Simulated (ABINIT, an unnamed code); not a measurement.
Two runs on K2LiAlF6 (Fm-3m).

It takes space group Fm-3m (No. 225, cubic). The conventional cell has a = 7.842 Å, b = 7.842 Å, c = 7.842 Å, α = 90.00°, β = 90.00°, γ = 90.00°. Nearest to K lie 12 F at 2.78 Å. Nearest to Li lie 6 F at 2.11 Å. Nearest to Al lie 6 F at 1.81 Å. Nearest to F lie 1 Al at 1.81 Å and 1 Li at 2.11 Å and 4 K at 2.78 Å. Farther neighbours and most contacts between anions are not listed.

```
K Li Al F
1.0
     0.00000    3.92100    3.92100
     3.92100    0.00000    3.92100
     3.92100    3.92100    0.00000
K Li Al F
2 1 1 6
Direct
  0.25000 0.25000 0.25000
  0.75000 0.75000 0.75000
  0.50000 0.50000 0.50000
  0.00000 0.00000 0.00000
  0.76890 0.23110 0.23110
  0.23110 0.76890 0.23110
  0.23110 0.76890 0.76890
  0.76890 0.23110 0.76890
  0.23110 0.23110 0.76890
  0.76890 0.76890 0.23110
```

The cell and positions come from the Crystallography Open Database and are kept as given unless a step says otherwise.

The first (ABINIT, G0W0 on LDA, norm-conserving files, 2×2×2 mesh, 112 bands, screening to 114.3 eV, Godby-Needs plasmon pole) moved the gap on the mesh from 7.55 eV to 11.93 eV.

Question: What gap does the second give (ABINIT, G0W0 on LDA, norm-conserving files, 2×2×2 mesh, 112 bands, screening to 114.3 eV, contour deformation)?

11.91 eV, that is −0.02 eV from the first. These two treatments agree here; that need not hold for other pole counts or grids.

In the G0W0 run levels were corrected at 1 k point alone, so a gap called «on the mesh» is the least over those, and an edge elsewhere would be missed.

The 2×2×2 mesh is coarse for this cell, which bears on the long-range parts of exchange and screening.

Measured cost of this study's runs, whether or not they are used above (ABINIT, LDA, K2LiAlF6, 10 atoms, cutoff 36 Ha), all on 4 MPI ranks of Arm Neoverse N1, shared host:

| run | k-mesh | bands | screening cutoff | frequencies | wall time |
| --- | --- | --- | --- | --- | --- |
| SCF | 4×4×4 | – | – | – | 77 s |
| states at fixed density | 2×2×2 | 250 | – | – | 3.6 min |
| screening | 2×2×2 | 112 | 4.2 Ha | plasmon pole | 54 s |
| G0W0 self-energy | 2×2×2 | 112 | 4.2 Ha | plasmon pole | 12 s |
| screening | 2×2×2 | 112 | 4.2 Ha | – | 64 s |
| G0W0 self-energy | 2×2×2 | 112 | 4.2 Ha | contour deformation | 10 s |

Each time is that of one step. Some steps read the files of earlier runs, which need not all be listed here.

[Paths, hosts, dates, memory and timing lines, banners, echoed tables and standing remarks are left out of the program output.]

[Logs are printed without paths, hosts, clocks, repeated set-up lines and the standing remarks that a program may print on its own settings, such as how far it seeks lower states.]

[Runs of the session that timed out or met a known fault of the program may be left out.]

[Hosts, paths, dates, database ids (printed as entryN), source tags and the programs' standing remarks are cut or masked in the printed files.]

[G0W0 gaps are taken among the corrected bands and points alone; a level outside them can change the order at an edge.]

[Where the unnamed code stands beside ABINIT at settings called matched, ABINIT's density can come from a denser mesh and the files from another edition; pairs whose starting gaps differed by over 0.03 eV were left out, so agreement reads better than it is.]
